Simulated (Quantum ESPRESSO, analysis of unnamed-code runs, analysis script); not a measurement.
## V_O in Al2O3 (R-3c): levels and formation energies (Quantum ESPRESSO)

Aim: transition levels and formation energies of V_O in Al2O3 (R-3c), from a cell of 80 host atoms with 1 O taken out.

Main program and level: Quantum ESPRESSO 7.5; Quantum ESPRESSO plane-wave DFT, PBEsol, GBRV 1.5 PBEsol potentials.

### 1. The starting structure

The cell holds 79 atoms: 32 Al and 47 O. Its edges and angles: a = 10.400 Å, b = 10.400 Å, c = 10.400 Å, α = 55.4°, β = 55.4°, γ = 55.4°. It derives from Al2O3 (space group R-3c). Nearest the centre at fractional (0.625, 0.278, 0.472): Al2 at 1.88 Å, Al41 at 1.88 Å, Al52 at 2.00 Å, Al53 at 2.00 Å, O79 at 2.56 Å, O16 at 2.56 Å, O57 at 2.65 Å, O18 at 2.65 Å.

Coordinates:

```xyz
79
Lattice="4.8302 2.7887 8.7775 -4.8302 2.7887 8.7775 0.0000 -5.5774 8.7775" Properties=species:S:1:pos:R:3 pbc="T T T"
Al    0.0000    0.0000    8.5297
Al    0.0000    0.0000   11.2196
Al    0.0000    0.0000    1.9466
Al    0.0000    0.0000    4.6365
O     0.9393   -1.3944    5.4859
O     1.6772    0.1163    7.6803
O    -1.6772   -0.1163    5.4859
O     0.7379    1.5106    5.4859
O    -0.7379   -1.5106    7.6803
O    -0.9393    1.3944    7.6803
Al    0.0000   -2.7887   12.9185
Al    0.0000   -2.7887   15.6084
Al    0.0000   -2.7887    6.3354
Al    0.0000   -2.7887    9.0253
O     0.9393   -4.1831    9.8747
O     1.6772   -2.6724   12.0690
O    -1.6772   -2.9050    9.8747
O     0.7379   -1.2781    9.8747
O    -0.7379   -4.2993   12.0690
O    -0.9393   -1.3944   12.0690
Al   -2.4151    1.3944   12.9185
Al   -2.4151    1.3944   15.6084
Al   -2.4151    1.3944    6.3354
Al   -2.4151    1.3944    9.0253
O    -1.4758    0.0000    9.8747
O    -0.7379    1.5106   12.0690
O    -4.0923    1.2781    9.8747
O    -1.6772    2.9050    9.8747
O    -3.1530   -0.1163   12.0690
O    -3.3544    2.7887   12.0690
Al   -2.4151   -1.3944   17.3072
Al   -2.4151   -1.3944   19.9971
Al   -2.4151   -1.3944   10.7241
Al   -2.4151   -1.3944   13.4140
O    -1.4758   -2.7887   14.2634
O    -0.7379   -1.2781   16.4578
O    -4.0923   -1.5106   14.2634
O    -1.6772    0.1163   14.2634
O    -3.1530   -2.9050   16.4578
O    -3.3544    0.0000   16.4578
Al    2.4151    1.3944   12.9185
Al    2.4151    1.3944   15.6084
Al    2.4151    1.3944    6.3354
Al    2.4151    1.3944    9.0253
O     3.3544    0.0000    9.8747
O     4.0923    1.5106   12.0690
O     0.7379    1.2781    9.8747
O     3.1530    2.9050    9.8747
O     1.4758    2.7887   12.0690
Al    2.4151   -1.3944   17.3072
Al    2.4151   -1.3944   19.9971
Al    2.4151   -1.3944   10.7241
Al    2.4151   -1.3944   13.4140
O     3.3544   -2.7887   14.2634
O     4.0923   -1.2781   16.4578
O     0.7379   -1.5106   14.2634
O     3.1530    0.1163   14.2634
O     1.6772   -2.9050   16.4578
O     1.4758    0.0000   16.4578
Al    0.0000    2.7887   17.3072
Al    0.0000    2.7887   19.9971
Al    0.0000    2.7887   10.7241
Al    0.0000    2.7887   13.4140
O     0.9393    1.3944   14.2634
O     1.6772    2.9050   16.4578
O    -1.6772    2.6724   14.2634
O     0.7379    4.2993   14.2634
O    -0.7379    1.2781   16.4578
O    -0.9393    4.1831   16.4578
Al    0.0000    0.0000   21.6960
Al    0.0000    0.0000   24.3859
Al    0.0000    0.0000   15.1128
Al    0.0000    0.0000   17.8027
O     0.9393   -1.3944   18.6522
O     1.6772    0.1163   20.8465
O    -1.6772   -0.1163   18.6522
O     0.7379    1.5106   18.6522
O    -0.7379   -1.5106   20.8465
O    -0.9393    1.3944   20.8465
```

Known beforehand: the electronic dielectric constant, (3.30, 3.30, 3.26) along x, y and z, and the static one, (9.71, 9.71, 11.85) along x, y and z, from a response run on this crystal (DFPT, PBEsol, ph.x of Quantum ESPRESSO) at that run's own cell.

The relaxed host is scaled by +1.1 % along all axes; the dielectric constants are those of the unstrained host.

The cell's shortest repeat is 9.7 Å.

### 2. Quantum ESPRESSO: the charge states

Each charge needs its own total energy at its own relaxed structure. These runs start from structures relaxed at a lower cutoff in the same cell. A uniform background keeps charged cells neutral.

Method: Quantum ESPRESSO plane-wave DFT, PBEsol, GBRV 1.5 PBEsol potentials. One state in full; the table below says how the others differ.

File pw.in:

```
&CONTROL
  calculation = 'relax'
  prefix = 'pwscf'
  outdir = './tmp'
  pseudo_dir = './pseudo'
  tprnfor = .true.
  disk_io = 'low'
  nstep = 70
  forc_conv_thr = 0.00097
  etot_conv_thr = 0.0001
/
&SYSTEM
  ibrav = 0
  nat = 79
  ntyp = 2
  ecutwfc = 40
  ecutrho = 324
  nbnd = 192
  occupations = 'fixed'
  tot_charge = 2
  nosym = .true.
/
&ELECTRONS
  conv_thr = 8d-08
  electron_maxstep = 100
  mixing_beta = 0.5
/
&IONS
  ion_dynamics = 'bfgs'
/
ATOMIC_SPECIES
Al    26.9815 al_pbesol_v1.uspp.F.UPF
O     15.9990 o_pbesol_v1.2.uspp.F.UPF
CELL_PARAMETERS angstrom
   4.8301711536    2.7887006692    8.7774906166
  -4.8301711536    2.7887006692    8.7774906166
   0.0000000000   -5.5774013384    8.7774906166
ATOMIC_POSITIONS crystal
Al     0.3216545333    0.3206967461    0.3207654482
Al     0.3942935790    0.4477665117    0.4175637009
[... 13 atom lines left out ...]
O      0.4794432147    0.1294511849    0.7645857624
[... 1 atom line left out ...]
O      0.3794244871    0.2253776864    0.5263285259
[... 22 atom lines left out ...]
Al     0.8561897457    0.3320135039    0.3019095889
[... 3 atom lines left out ...]
O      0.7172271706    0.0368124461    0.3787942219
[... 1 atom line left out ...]
O      0.5269413117    0.3760233252    0.2286716697
[... 4 atom lines left out ...]
Al     0.5669104252    0.0551177394    0.5851297841
Al     0.6835127999    0.1644835830    0.6944922858
[... 2 atom lines left out ...]
O      0.5332116315    0.3708512765    0.7127780243
O      0.8709852146    0.2233078529    0.5242366825
[... 6 atom lines left out ...]
O      0.7236499084    0.5210684180    0.3735072497
[... 14 atom lines left out ...]
O      0.7710370976    0.9850501568    0.6201148384
K_POINTS crystal
1
0.25 0.25 0.25 1.0
```

File pp_potential.in:

```
&INPUTPP
  prefix = 'pwscf'
  outdir = './tmp'
  filplot = 'potential.dat'
  plot_num = 11
/
&PLOT
  nfile = 1
  filepp(1) = 'potential.dat'
  iflag = 3
  output_format = 6
  fileout = 'potential.cube'
/
```

Started as:

```
$ OMP_NUM_THREADS=1 mpirun -n 4 pw.x -in pw.in > pw.out
$ OMP_NUM_THREADS=1 mpirun -n 4 pp.x -in pp_potential.in > pp_potential.out
```

What it wrote:

```text
[shortened: banners, details of potentials and solvers, and blank lines are left out]
     one sub-group per band group will be used
     scalapack distributed-memory algorithm (size of sub-group:  2*  2 procs)
     bravais-lattice index     =            0
     lattice parameter (alat)  =      19.6524  a.u.
     unit-cell volume          =    4787.2118 (a.u.)^3
     number of atoms/cell      =           79
     number of atomic types    =            2
     number of electrons       =       376.00
     number of Kohn-Sham states=          192
     kinetic-energy cutoff     =      40.0000  Ry
     charge density cutoff     =     324.0000  Ry
     scf convergence threshold =      8.0E-08
     mixing beta               =       0.5000
     number of iterations used =            8  plain     mixing
     energy convergence thresh.=      1.0E-04
     force convergence thresh. =      9.7E-04
     Exchange-correlation= SLA  PW   PSX  PSC
                           (   1   4  10   8   0   0   0)
     nstep                     =           70
     crystal axes: (cart. coord. in units of alat)
               a(1) = (   0.464457   0.268155   0.844022 )
               a(2) = (  -0.464457   0.268155   0.844022 )
               a(3) = (   0.000000  -0.536309   0.844022 )
     PseudoPot. # 1 for Al read from file:
     al_pbesol_v1.uspp.F.UPF
     Pseudo is Ultrasoft + core correction, Zval =  3.0
[...]
PseudoPot. # 2 for O  read from file:
     o_pbesol_v1.2.uspp.F.UPF
     Pseudo is Ultrasoft + core correction, Zval =  6.0
[...]
atomic species   valence    mass     pseudopotential
     Al                3.00    26.98150     Al( 1.00)
[...]
k = 0.0000 0.0000 0.2962 ( 20499 PWs)   bands (ev):
   -11.8317 -11.3527 -11.0208 -10.9501 -10.8704 -10.8529 -10.8024 -10.7906
[...]
highest occupied, lowest unoccupied level (ev):     6.9140   10.6651
!    total energy              =   -1740.09478689 Ry
     estimated scf accuracy    <          7.9E-09 Ry
[...]
convergence has been achieved in  10 iterations
     Forces acting on atoms (cartesian axes, Ry/au):
     atom    1 type  1   force =    -0.00010384    0.00005512    0.00010861
[...]
Total force =     0.007243     Total SCF correction =     0.000107
[...]
number of scf cycles    =   1
     number of bfgs steps    =   0
     energy             new  =   -1740.0947868852 Ry
     new trust radius        =       0.0015949085 bohr
[...]
ATOMIC_POSITIONS (crystal)
Al               0.3216527712        0.3207063600        0.3207641442
[...]
Self-consistent Calculation
[...]
k = 0.0000 0.0000 0.2962 ( 20499 PWs)   bands (ev):
   -11.8320 -11.3528 -11.0210 -10.9502 -10.8707 -10.8534 -10.8024 -10.7912
[...]
highest occupied, lowest unoccupied level (ev):     6.9130   10.6642
!    total energy              =   -1740.09486274 Ry
[...]
convergence has been achieved in   6 iterations
     Forces acting on atoms (cartesian axes, Ry/au):
     atom    1 type  1   force =     0.00009670    0.00002984    0.00018125
[...]
Total force =     0.003630     Total SCF correction =     0.000012
[...]
bfgs converged in   3 scf cycles and   2 bfgs steps
[...]
End of BFGS Geometry Optimization
     Final energy             =   -1740.0948627416 Ry
[...]
ATOMIC_POSITIONS (crystal)
Al               0.3216619400        0.3207098588        0.3207673827
[...]
JOB DONE.
```

Run time: 3.1 min. Hardware: 4 MPI ranks of Arm Neoverse V1, shared host; peak memory 2.1 GiB.

The runs, on 4 MPI ranks of Arm Neoverse V1, shared host:

```csv
charge,moment held (μB),k-points,occupations,outcome,force calls,largest force component (eV/Å),time
+2,no spin,"one point at (¼, ¼, ¼)",fixed,converged,3,0.021,3.1 min
0,no spin,"one point at (¼, ¼, ¼)",fixed,converged,2,0.016,2 min
+1,1,"one point at (¼, ¼, ¼)",fixed,converged,2,0.022,4.9 min
```

### 3. Corrections and levels

A charged cell interacts with its periodic copies and the background. The energy of a point charge, screened by the host's static dielectric constant, removes the leading part. The potential at far atoms (Gaussian weight of 0.7 Å), less the host's and less the model's, gives a shift, which enters times the charge.

The host is the defect-free supercell at the same k-points; band edges come from the unit cell, dense mesh. Chemical potentials: Al (fcc) and O (O2 molecule), in the same program.

Quantum ESPRESSO, by state, in eV:

```csv
charge,moment (μB),"energy over the host, electrons at the valence top",point-charge term,shift at far sites,its spread,correction
+2,0,437.507,0.899,-0.212,0.087,0.475
0,0,443.296,0.000,-0.110,0.012,0.000
+1,1,440.392,0.225,-0.162,0.039,0.062
```

Potentials at atomic sites for charge +2, some of the atoms:

```csv
atom,"distance from the model charge, at the starting site (Å)",potential less the host's (eV),point-charge model (eV)
Al2,2.188,-0.554,-0.393
O79,2.453,-0.063,-0.249
O64,2.705,-0.147,-0.211
O46,2.908,-0.117,-0.099
Al63,3.623,-0.039,0.035
O7,3.951,-0.587,0.073
Al32,4.254,-0.122,0.109
Al13,4.389,-0.003,0.108
O8,4.570,-0.124,0.122
O27,4.650,0.007,0.144
O19,4.806,0.034,0.113
O17,4.888,-0.048,0.138
O69,5.114,-0.044,0.149
Al73,5.187,-0.057,0.140
Al24,5.354,-0.042,0.180
O75,5.462,-0.189,0.149
```

Levels between the charges obtained, the lowest state of each, in eV from the valence top:

```csv
level,corrected,uncorrected
(+2/+1),2.473,2.885
(+1/0),2.841,2.904
```

Limit set by the element alone; other compounds of these elements are not counted. Chemical potentials from the elements' reference states: Al 0.00 eV, O -5.16 eV. Formation energy by charge state (Al-rich; gap 5.61 eV):

```csv
charge,at valence top (eV),at conduction bottom (eV),correction included (eV)
+2,-3.63,7.60,0.47
+1,-1.15,4.46,0.06
0,1.69,1.69,0.00
```

```csv
Fermi level (eV),lowest formation energy (eV)
0.00,-3.63
0.51,-2.61
1.02,-1.59
1.53,-0.57
2.04,0.45
2.55,1.40
3.06,1.69
3.57,1.69
4.08,1.69
4.59,1.69
5.10,1.69
5.61,1.69
```

Limit set by the element alone; other compounds of these elements are not counted. Chemical potentials from the elements' reference states: O 0.00 eV, Al -7.74 eV. Formation energies (O-rich), with the Fermi level at the valence top and at the conduction bottom (gap 5.61 eV):

```csv
charge,at valence top (eV),at conduction bottom (eV),correction included (eV)
+2,1.53,12.75,0.47
+1,4.01,9.62,0.06
0,6.85,6.85,0.00
```

```
Fermi level (eV)  lowest formation energy (eV)
            0.00                          1.53
            0.51                          2.55
            1.02                          3.57
            1.53                          4.59
            2.04                          5.61
            2.55                          6.55
            3.06                          6.85
            3.57                          6.85
            4.08                          6.85
            4.59                          6.85
            5.10                          6.85
            5.61                          6.85
```

### 4. What came out

```json
{
  "gap of the host": "5.61 eV",
  "level (plus 2/plus 1)": "2.47 eV above the valence top",
  "level (plus 1/0)": "2.84 eV above the valence top",
  "formation energy at charge plus 2, Fermi level at the valence top, the exchanged atoms from their elements": "1.53 eV",
  "formation energy at charge plus 1, Fermi level at the valence top, the exchanged atoms from their elements": "4.01 eV",
  "formation energy at charge 0, Fermi level at the valence top, the exchanged atoms from their elements": "6.85 eV"
}
```

What this shows: With Quantum ESPRESSO, V_O has (+2/+1) at 2.47 and (+1/0) at 2.84 eV above the valence top, in a gap of 5.61 eV (charges 0 to +2 were run). The largest correction, 0.475 eV at charge +2, is 0.899 eV from the point charge and -0.424 eV from the shift. The cell is strained by 1.05 % along each axis, and the dielectric constants are those of the unstrained crystal. The potential shift scatters over the far sites; times the charge that is up to 0.17 eV, a measure of how far the corrections hold. Under Al-rich conditions the lowest formation energy of the charges run is negative for Fermi levels from 0.00 to 1.81 eV. The elemental reference is the O2 molecule, taken at 0 K, with no correction of the binding and no zero-point energy. Keep in mind: one k-point off the zone centre stands for the whole zone; PBEsol makes the gap too small and tends to spread out bound carriers.

[Logs are printed without paths, hosts, clocks, repeated set-up lines and the standing remarks that a program may print on its own settings, such as how far it seeks lower states.]

[Hosts, paths, dates, database ids (printed as entryN), source tags and the programs' standing remarks are cut or masked in the printed files.]

[Where a table of states has a column of steps, it counts the stored structures, which are thinned; the runs took as many ionic steps or more.]

[For some hosts the program warned that the k-mesh of the response run may be too coarse for force constants and the static dielectric constant; such warnings are not shown here.]
